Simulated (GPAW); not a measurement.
# Monolayer T-CdBr2: surface electronic structure, part 2 of 2

How far below the vacuum do the levels of monolayer T-CdBr2 lie, and where along the normal do they sit? Spin–orbit coupling is left out of the bands unless a step names it.

GPAW 26.7.0; DFT, PBEsol, PAW datasets of GPAW, plane waves, scalar-relativistic.

So far, gap on the k-mesh (eV): step 2 (the crystal that the slab is cut from) 2.77.

### 4. Bands by layer (continued)

The DOS has structure finer than the step of the table below, so its rows give means over 0.5 eV, whole bins alone (the curve runs from -14.9 to 7.69 eV). Peaks (eV: height): -13.11: 12.4, -6.51: 25.0, -3.41: 4.68, -1.31: 6.36, -0.41: 7.92, 4.29: 4.04, 6.89: 6.66.

Table of DOS by E, zero at the valence-band maximum; means over each step:

E (eV), DOS (states/eV/cell) and a bar:
```
    -14.5        0.0 
    -14.0        0.0 
    -13.5        2.8 #####
    -13.0        5.2 #########
    -12.5        0.0 
    -12.0        0.0 
    -11.5        0.0 
    -11.0        0.0 
    -10.5        0.0 
    -10.0        0.0 
     -9.5        0.0 
     -9.0        0.0 
     -8.5        0.0 
     -8.0        0.0 
     -7.5        0.0 
     -7.0        2.3 ####
     -6.5       17.2 ##############################
     -6.0        0.5 #
     -5.5        0.0 
     -5.0        0.0 
     -4.5        0.0 
     -4.0        0.0 
     -3.5        2.5 ####
     -3.0        1.6 ###
     -2.5        1.9 ###
     -2.0        2.1 ####
     -1.5        3.7 ######
     -1.0        2.5 ####
     -0.5        5.7 ##########
      0.0        3.8 #######
      0.5        0.0 
      1.0        0.0 
      1.5        0.0 
      2.0        0.0 
      2.5        0.0 
      3.0        0.0 
      3.5        0.2 
      4.0        2.1 ####
      4.5        1.7 ###
      5.0        0.1 
      5.5        0.0 
      6.0        1.5 ###
      6.5        0.5 #
      7.0        3.3 ######
```

Electrostatic potential energy averaged over the atom's compensation charge by atom:

```
atom  electrostatic potential energy averaged over the atom's compensation charge (eV)
 Br1                                                                              -118
 Cd2                                                                               -97
 Br3                                                                              -118
```

States with weight above 0.08 nearest the zero at K of the zone, within the window kept, -3.5 to 6.2 eV (levels that the program groups as degenerate share a row):

```
E (eV)  weight, total  weight, top  weight, middle
 -3.45           1.00         0.24            0.23
 -2.18           2.00         0.58            0.35
 -1.82           1.00         0.37            0.03
 -0.35           2.00         0.66            0.19
  4.51           1.00         0.23            0.33
```

States with weight above 0.08 nearest the zero at Γ of the zone, within the window kept, -3.5 to 6.2 eV (levels that the program groups as degenerate share a row):

```
E (eV)  weight, total  weight, top  weight, middle
 -2.96           1.00         0.25            0.26
 -0.65           1.00         0.29            0.12
 -0.46           2.00         0.73            0.09
  0.00           2.00         0.76            0.09
  3.30           1.00         0.24            0.22
  5.22           1.00         0.31            0.09
```

States with weight above 0.08 nearest the zero at M of the zone, within the window kept, -3.5 to 6.2 eV (levels that the program groups as degenerate share a row):

```
E (eV)  weight, total  weight, top  weight, middle
 -3.52           1.00         0.25            0.22
 -2.74           1.00         0.31            0.14
 -1.41           1.00         0.32            0.10
 -1.32           1.00         0.31            0.15
 -0.23           1.00         0.29            0.12
 -0.09           1.00         0.40            0.03
  3.83           1.00         0.23            0.31
  6.11           1.00         0.27            0.19
```

The largest force component on a free atom is 0.001 eV/Å, so the atoms are at rest for these settings too.

### 5. Other settings

This step: DFT, PBEsol, PAW datasets of GPAW, plane waves, scalar-relativistic; changed: kpts = [4, 4, 1] (GPAW 26.7.0).

Other settings are tried.

The input, run.py:

```python
import json
import numpy as np
from ase import Atoms
from ase.parallel import paropen
from gpaw import GPAW, PW, FermiDirac, Mixer, MixerDif, setup_paths

setup_paths.insert(0, '.')
atoms = Atoms(['Br', 'Cd', 'Br'],
              cell=[[4.018499, 0.0, 0.0], [-2.00925, 3.480122, 0.0], [0.0, 0.0, 18.127661]],
              scaled_positions=[[-0.0, 0.0, 0.584312], [0.333333, 0.666667, 0.499999], [0.666667, 0.333333, 0.415686]],
              pbc=(True, True, True))
params = dict(mode=PW(420),
              xc='PBEsol',
              kpts={'size': (4, 4, 1), 'gamma': True},
              occupations=FermiDirac(0.02),
              nbands=-8,
              maxiter=200,
              txt='gs.txt',
              mixer=Mixer(0.05, 8, 80))
atoms.calc = calc = GPAW(**params)
atoms.get_potential_energy()
ef = calc.get_fermi_level()
nk, ns = len(calc.get_ibz_k_points()), calc.get_number_of_spins()
out = dict(free=atoms.get_potential_energy(force_consistent=True), ef=ef, nel=calc.get_number_of_electrons(), cell=atoms.cell[:], frac=atoms.get_scaled_positions(wrap=False),
           eig=[[calc.get_eigenvalues(k, s) for k in range(nk)] for s in range(ns)], forces=atoms.get_forces(apply_constraint=False))
out['v'] = calc.get_electrostatic_potential().mean(axis=(0, 1))
dos = calc.dos(shift_fermi_level=False)
e = ef + np.arange(-30, 12, 0.05)
out['e'], out['dos'] = e - ef, dos.raw_dos(e, width=0.12)
with paropen('out.json', 'w') as f:
    json.dump(out, f, default=lambda a: a.tolist())
```

Launch:

```sh
gpaw-setup -f PBEsol Br > setup.log
gpaw-setup -f PBEsol Cd > setup.log
OMP_NUM_THREADS=1 mpirun -n 4 gpaw python run.py > run.log
```

It took 6.9 s on 4 MPI ranks of Arm Neoverse V2, shared host.

The run finished with changed settings (kpts = [4, 4, 1]); it serves as a test.

The two runs compared:

```
                                                                quantity  this run  sound run  difference
                                                        free energy (eV)   -7.5019    -7.5135      0.0116
                                                       Fermi energy (eV)   -2.2952    -2.2952     1.4e-13
                                                  gap on the k-mesh (eV)    3.2942     3.2971    -0.00289
                                   ionisation potential, upper face (eV)    7.2478     7.2551    -0.00730
upper vacuum level less the lowest empty level (Kohn–Sham affinity) (eV)    3.9536      3.958    -0.00440
                                   ionisation potential, lower face (eV)    7.2478     7.2551    -0.00730
```

### 6. Outcome

| Property | Result |
| --- | --- |
| ionisation potential | 7.26 eV |
| electron affinity (Kohn–Sham) | 3.96 eV |

In words: The valence top of monolayer T-CdBr2 lies 7.26 eV below the vacuum and the lowest empty level 3.96 eV. The gap on the path is nearly direct (the least direct gap, at Γ, is within 0.03 eV). The scalar-relativistic gap is 0.52 eV wider than in the crystal as given, the usual direction, since the bands that disperse along the stacking narrow in few sheets; relaxation of the sheet may add to it. The structure comes from a computed Materials Project entry, not from a measurement. The in-plane lattice is the parent's, not this functional's own, and band edges are sensitive to such strain. Spin–orbit coupling is left out, which matters for the heavy atoms here. The affinity uses the Kohn–Sham gap, which is too small, so the true affinity is lower and the true ionisation potential usually higher.

[Logs are printed without paths, hosts, clocks, repeated set-up lines and the standing remarks that a program may print on its own settings, such as how far it seeks lower states.]

[Hosts, paths, dates, database ids (printed as entryN), source tags and the programs' standing remarks are cut or masked in the printed files.]

[Maps of the electrostatic potential energy from the unnamed code leave out the sawtooth potential of an applied field or a dipole correction, so their vacuum need not be flat; work functions include it.]
